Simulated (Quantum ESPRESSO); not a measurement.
# NdClO: parallel and opposed starts, part 2 of 2

Wanted: the moments of NdClO and the energy of each order that was tried.

Quantum ESPRESSO 7.5; PBE; plane waves with SSSP 1.3 efficiency PBE potentials, no spin-orbit coupling.

So far, absolute magnetization (μB): step 2 (start 1: ferro ++) 6.41.

## 3. Run 2, typed as antiferro +−

Input file pw.in:

```
&CONTROL
  calculation = 'scf'
  prefix = 'pwscf'
  outdir = './tmp'
  pseudo_dir = './pseudo'
  disk_io = 'nowf'
/
&SYSTEM
  ibrav = 0
  nat = 6
  ntyp = 4
  ecutwfc = 55
  ecutrho = 550
  nbnd = 37
  occupations = 'smearing'
  smearing = 'fd'
  degauss = 0.00999582
  nspin = 2
  starting_magnetization(1) = 0.2143
  starting_magnetization(2) = -0.2143
  starting_magnetization(3) = 0
  starting_magnetization(4) = 0
/
&ELECTRONS
  conv_thr = 1.2d-08
  electron_maxstep = 150
  mixing_beta = 0.3
  diago_david_ndim = 4
/
ATOMIC_SPECIES
Nd1   144.2420 Nd.paw.z_14.atompaw.wentzcovitch.v1.2.upf
Nd2   144.2420 Nd.paw.z_14.atompaw.wentzcovitch.v1.2.upf
Cl     35.4500 cl_pbe_v1.4.uspp.F.UPF
O      15.9990 O.pbe-n-kjpaw_psl.0.1.UPF
CELL_PARAMETERS bohr
   7.5929195687    0.0000000000    0.0000000000
   0.0000000000    7.5929195687    0.0000000000
   0.0000000000    0.0000000000   12.8161225772
ATOMIC_POSITIONS crystal
Nd1     0.0000000000    0.5000000000    0.1800000000
Nd2     0.5000000000    0.0000000000    0.8200000000
Cl      0.0000000000    0.5000000000    0.6400000000
Cl      0.5000000000    0.0000000000    0.3600000000
O       0.0000000000    0.0000000000    0.0000000000
O       0.5000000000    0.5000000000    0.0000000000
K_POINTS automatic
6 6 6 0 0 0
```

Run with:

```console
> OMP_NUM_THREADS=1 mpirun -n 2 pw.x -nk 2 -in pw.in > pw.out
```

The log of the run:

```text
[banner, memory and clock lines left out]
Program PWSCF v.7.5 starts

     file Nd.paw.z_14.atompaw.wentzcovitch.v1.2.upf: wavefunction(s)  6S 0P 5D 0D 0F renormalized
     file Nd.paw.z_14.atompaw.wentzcovitch.v1.2.upf: wavefunction(s)  6S 0P 5D 0D 0F renormalized
     file O.pbe-n-kjpaw_psl.0.1.UPF: wavefunction(s)  2P renormalized
     Message from routine setup:
     using ibrav=0 with symmetry is DISCOURAGED, use correct ibrav instead

     bravais-lattice index     =            0
     lattice parameter (alat)  =       7.5929  a.u.
     unit-cell volume          =     738.8806 (a.u.)^3
     number of atoms/cell      =            6
     number of atomic types    =            4
     number of electrons       =        54.00
     number of Kohn-Sham states=           37
     kinetic-energy cutoff     =      55.0000  Ry
     charge density cutoff     =     550.0000  Ry
     scf convergence threshold =      1.2E-08
     mixing beta               =       0.3000
     number of iterations used =            8  plain     mixing
     Exchange-correlation= SLA  PW   PBX  PBC
                           (   1   4   3   4   0   0   0)

     celldm(1)=   7.592920  celldm(2)=   0.000000  celldm(3)=   0.000000
     celldm(4)=   0.000000  celldm(5)=   0.000000  celldm(6)=   0.000000

     crystal axes: (cart. coord. in units of alat)
               a(1) = (   1.000000   0.000000   0.000000 )
               a(2) = (   0.000000   1.000000   0.000000 )
               a(3) = (   0.000000   0.000000   1.687904 )

     reciprocal axes: (cart. coord. in units 2 pi/alat)
               b(1) = (  1.000000  0.000000  0.000000 )
               b(2) = (  0.000000  1.000000  0.000000 )
               b(3) = (  0.000000  0.000000  0.592451 )

     PseudoPot. # 1 for Nd read from file:
     Nd.paw.z_14.atompaw.wentzcovitch.v1.2.upf
     Pseudo is Projector augmented-wave + core cor, Zval = 14.0

     PseudoPot. # 2 for Nd read from file:
     Nd.paw.z_14.atompaw.wentzcovitch.v1.2.upf
     Pseudo is Projector augmented-wave + core cor, Zval = 14.0

     PseudoPot. # 3 for Cl read from file:
     cl_pbe_v1.4.uspp.F.UPF
     Pseudo is Ultrasoft + core correction, Zval =  7.0

     PseudoPot. # 4 for O  read from file:
     O.pbe-n-kjpaw_psl.0.1.UPF
     Pseudo is Projector augmented-wave + core cor, Zval =  6.0

     atomic species   valence    mass     pseudopotential
     Nd1              14.00   144.24200     Nd( 1.00)
     Nd2              14.00   144.24200     Nd( 1.00)
     Cl                7.00    35.45000     Cl( 1.00)
     O                 6.00    15.99900     O ( 1.00)

     Starting magnetic structure
     atomic species   magnetization
     Nd1             0.214
     Nd2            -0.214
     Cl              0.000
     O               0.000

      8 Sym. Ops. (no inversion) found ( 4 have fractional translation)

   Cartesian axes

     site n.     atom                  positions (alat units)
         1        Nd1    tau(   1) = (   0.0000000   0.5000000   0.3038228  )
         2        Nd2    tau(   2) = (   0.5000000   0.0000000   1.3840816  )
         3        Cl     tau(   3) = (   0.0000000   0.5000000   1.0802588  )
         4        Cl     tau(   4) = (   0.5000000   0.0000000   0.6076456  )
         5        O      tau(   5) = (   0.0000000   0.0000000   0.0000000  )
         6        O      tau(   6) = (   0.5000000   0.5000000   0.0000000  )

     number of k points=    40  Fermi-Dirac smearing, width (Ry)=  0.0100
                       cart. coord. in units 2pi/alat
        k(    1) = (   0.0000000   0.0000000   0.0000000), wk =   0.0046296
        k(    2) = (   0.0000000   0.0000000   0.0987418), wk =   0.0092593
        k(    3) = (   0.0000000   0.0000000   0.1974835), wk =   0.0092593
        k(    4) = (   0.0000000   0.0000000  -0.2962253), wk =   0.0046296
        k(    5) = (   0.0000000   0.1666667   0.0000000), wk =   0.0185185
        [... 35 further k-points ...]

     Dense  grid:   161015 G-vectors     FFT dimensions: (  60,  60,  96)

     Smooth grid:    40689 G-vectors     FFT dimensions: (  36,  36,  64)

     Generating pointlists ...
     new r_m :   0.2413 (alat units)  1.8325 (a.u.) for type    1
     new r_m :   0.2413 (alat units)  1.8325 (a.u.) for type    2
     new r_m :   0.3175 (alat units)  2.4105 (a.u.) for type    3
     new r_m :   0.2413 (alat units)  1.8325 (a.u.) for type    4

     Initial potential from superposition of free atoms

     starting charge      53.9876, renormalised to      54.0000

     negative rho (up, down):  1.468E-02 1.468E-02
     Starting wfcs are   80 randomized atomic wfcs
     Checking if some PAW data can be deallocated...

     Self-consistent Calculation

     iteration #  1     ecut=    55.00 Ry     beta= 0.30
     Davidson diagonalization with overlap
     ethr =  1.00E-02,  avg # of iterations =  1.0

     negative rho (up, down):  1.480E-02 1.480E-02

     total energy              =   -1225.11017919 Ry
     estimated scf accuracy    <       1.94834480 Ry

     total magnetization       =     0.86 Bohr mag/cell
     absolute magnetization    =     6.14 Bohr mag/cell

     iteration #  2     ecut=    55.00 Ry     beta= 0.30
     Davidson diagonalization with overlap
     ethr =  3.61E-03,  avg # of iterations =  4.3

     negative rho (up, down):  1.480E-02 1.480E-02

     total energy              =   -1223.81257257 Ry
     estimated scf accuracy    <      33.79654476 Ry

     total magnetization       =    -4.23 Bohr mag/cell
     absolute magnetization    =     4.89 Bohr mag/cell

     [... further iterations left out ...]

     iteration # 64     ecut=    55.00 Ry     beta= 0.30
     Davidson diagonalization with overlap
     ethr =  2.96E-11,  avg # of iterations =  4.2

     negative rho (up, down):  1.453E-02 1.453E-02

     total energy              =   -1225.71148565 Ry
     estimated scf accuracy    <       0.00000003 Ry

     total magnetization       =     0.00 Bohr mag/cell
     absolute magnetization    =     6.22 Bohr mag/cell

     iteration # 65     ecut=    55.00 Ry     beta= 0.30
     Davidson diagonalization with overlap
     ethr =  2.96E-11,  avg # of iterations =  1.0

     negative rho (up, down):  1.453E-02 1.453E-02

     Magnetic moment per site  (integrated on atomic sphere of radius R)
     atom   1 (R=0.241)  charge=  9.5465  magn=  2.8989
     atom   2 (R=0.241)  charge=  9.5459  magn= -2.8972
     atom   3 (R=0.317)  charge=  6.6993  magn=  0.0068
     atom   4 (R=0.317)  charge=  6.6993  magn= -0.0073
     atom   5 (R=0.241)  charge=  6.2250  magn=  0.0009
     atom   6 (R=0.241)  charge=  6.2250  magn=  0.0009

     End of self-consistent calculation

     [... lines left out ...]
     the Fermi energy is    10.4573 ev

!    total energy              =   -1225.71148567 Ry
     estimated scf accuracy    <          2.7E-09 Ry
     smearing contrib. (-TS)   =      -0.04738002 Ry
     internal energy E=F+TS    =   -1225.66410564 Ry

     The total energy is F=E-TS. E is the sum of the following terms:
     one-electron contribution =     -91.34758971 Ry
     hartree contribution      =      86.98686009 Ry
     xc contribution           =     -62.39177970 Ry
     ewald contribution        =    -280.38815750 Ry
     one-center paw contrib.   =    -878.52343882 Ry

     total magnetization       =     0.00 Bohr mag/cell
     absolute magnetization    =     6.22 Bohr mag/cell

     convergence has been achieved in  65 iterations
```

It took 16 min on 2 MPI ranks of Intel Xeon 6975P-C (Granite Rapids), shared host; peak memory 1.9 GiB.

Spin moment in the atom's sphere by atom:

```
atom  spin moment in the atom's sphere (μB)
 Nd1                                   2.90
 Nd2                                  -2.90
 Cl3                                   0.01
 Cl4                                  -0.01
  O5                                   0.00
  O6                                   0.00
```

Read from the output:

| Item | Value |
| --- | --- |
| smearing term TS | 0.6446 eV |
| magnetization | 0 μB |
| absolute magnetization | 6.218 μB |
| final state | antiferromagnetic |

## 4. Run 3, typed as no spin polarisation

Edit pw.in of step 3 so:

```diff
@@ -10,3 +10,3 @@
   nat = 6
-  ntyp = 4
+  ntyp = 3
   ecutwfc = 55
@@ -17,7 +17,2 @@
   degauss = 0.00999582
-  nspin = 2
-  starting_magnetization(1) = 0.2143
-  starting_magnetization(2) = -0.2143
-  starting_magnetization(3) = 0
-  starting_magnetization(4) = 0
 /
@@ -30,4 +25,3 @@
 ATOMIC_SPECIES
-Nd1   144.2420 Nd.paw.z_14.atompaw.wentzcovitch.v1.2.upf
-Nd2   144.2420 Nd.paw.z_14.atompaw.wentzcovitch.v1.2.upf
+Nd    144.2420 Nd.paw.z_14.atompaw.wentzcovitch.v1.2.upf
 Cl     35.4500 cl_pbe_v1.4.uspp.F.UPF
@@ -39,4 +33,4 @@
 ATOMIC_POSITIONS crystal
-Nd1     0.0000000000    0.5000000000    0.1800000000
-Nd2     0.5000000000    0.0000000000    0.8200000000
+Nd      0.0000000000    0.5000000000    0.1800000000
+Nd      0.5000000000    0.0000000000    0.8200000000
 Cl      0.0000000000    0.5000000000    0.6400000000
```

The log of the run:

```text
     [... lines left out ...]
Program PWSCF v.7.5 starts
     [... lines left out ...]
     number of atoms/cell      =            6
     [... lines left out ...]
     number of electrons       =        54.00
     number of Kohn-Sham states=           37
     kinetic-energy cutoff     =      55.0000  Ry
     charge density cutoff     =     550.0000  Ry
     scf convergence threshold =      1.2E-08
     [... lines left out ...]
     16 Sym. Ops., with inversion, found ( 8 have fractional translation)
     [... lines left out ...]
     number of k points=    40  Fermi-Dirac smearing, width (Ry)=  0.0100
     [... lines left out ...]
     iteration # 17     ecut=    55.00 Ry     beta= 0.30
     [... lines left out ...]
     the Fermi energy is    11.0692 ev
!    total energy              =   -1225.51276894 Ry
     estimated scf accuracy    <          2.8E-09 Ry
     smearing contrib. (-TS)   =      -0.12795605 Ry
     [... lines left out ...]
     convergence has been achieved in  17 iterations
```

Elapsed: 2.7 min, on 2 MPI ranks; peak memory 1.8 GiB; 5.4 min of CPU time.

Numbers from this step:

```yaml
smearing_term_ts: 1.741 eV
final_state: non-magnetic (no spin polarisation)
```

## 5. What a mistake does

As a test, an input with a fault in it is run.

Edit pw.in of step 4 so:

```diff
@@ -13,3 +13,3 @@
   ecutrho = 550
-  nbnd = 37
+  nbnd = 40
   occupations = 'smearing'
@@ -17,6 +17,9 @@
   degauss = 0.00999582
-/
+  nspin = 2
+  starting_magnetization(1) = 0.2143
+  starting_magnetization(2) = 0
+  starting_magnetization(3) = 0
 &ELECTRONS
   conv_thr = 1.2d-08
-  electron_maxstep = 150
+  electron_maxstep = 100
   mixing_beta = 0.3
@@ -28,6 +31,6 @@
 O      15.9990 O.pbe-n-kjpaw_psl.0.1.UPF
-CELL_PARAMETERS bohr
-   7.5929195687    0.0000000000    0.0000000000
-   0.0000000000    7.5929195687    0.0000000000
-   0.0000000000    0.0000000000   12.8161225772
+CELL_PARAMETERS angstrom
+   4.0180000000    0.0000000000    0.0000000000
+   0.0000000000    4.0180000000    0.0000000000
+   0.0000000000    0.0000000000    6.7820000000
 ATOMIC_POSITIONS crystal
```

The log of the run:

```text
     [... lines left out ...]
Program PWSCF v.7.5 starts
     Error in routine  read_namelists (1):
      bad line in namelist &system: "&ELECTRONS" (error could be in the previous line)
 %%%%%%%%%%%%%%%%%%%%%%%%%%%%%%%%%%%%%%%%%%%%%%%%%%%%%%%%%%%%%%%%%%%%%%%%%%%%%%
     stopping ...
```

It took 0.63 s on 2 MPI ranks; peak memory 0.05 GiB.

The program refused the input before any cycle.

The program's message: “read_namelists (1): bad line in namelist &system: "&ELECTRONS" (error could be in the previous line)”

The fault put into the input: a namelist without its slash.

## 6. Ranking

An order is kept where moments of 0.15 μB or more survive with the typed signs; meshes match where a doubled cell samples the same k points as the first cell.

Orders:

```
               start        final state  typed order kept  energy over the lowest (meV a seeded atom)  largest site moment (μB)  net moment (μB a cell of the first run)  mesh matched  CPU time (s)
            ferro ++      ferromagnetic               yes                                           0                     2.915                                        6           yes         817.1
        antiferro +-  antiferromagnetic               yes                                       32.74                     2.899                                        0           yes          1907
no spin polarisation       non-magnetic                 -                                        1385                         0                                        0           yes         322.8
```

## 7. Results

```
lowest state found      : ferromagnetic (from ferro ++)
largest site moment     : 2.92 μB
next state with moments : antiferromagnetic, 32.7 meV a seeded atom higher
state without moments   : 1385 meV a seeded atom higher
```

**Reading.** Forming the moments gains more than four times the spread of the orders, as local moments do. The smearing terms TS of the orders run from 299 to 322 meV a seeded atom, so the differences would change at a smaller width: an order with a larger TS is lowered more by the smearing. This is the lowest of 3 collinear or spinless starts, no proof of the ground state. Open 4f shells have many stationary orbital fillings, so the state need not be the lowest, and spin-only moments miss the orbital part. Without a U the 4f states are treated as itinerant, which they seldom are. Energies are free energies at an electronic temperature of 1580 K, which lowers moments and differences where the moments are itinerant.

[Logs and program files are shortened in this print: banners, set-up blocks, solver, clock and traceback lines can be left out without a mark of their own.]

[Logs are printed without paths, hosts, clocks, repeated set-up lines and the standing remarks that a program may print on its own settings, such as how far it seeks lower states.]

[Hosts, paths, dates, database ids (printed as entryN), source tags and the programs' standing remarks are cut or masked in the printed files.]

[Where a cell is said to come from a database of computed structures, the database is the Materials Project.]
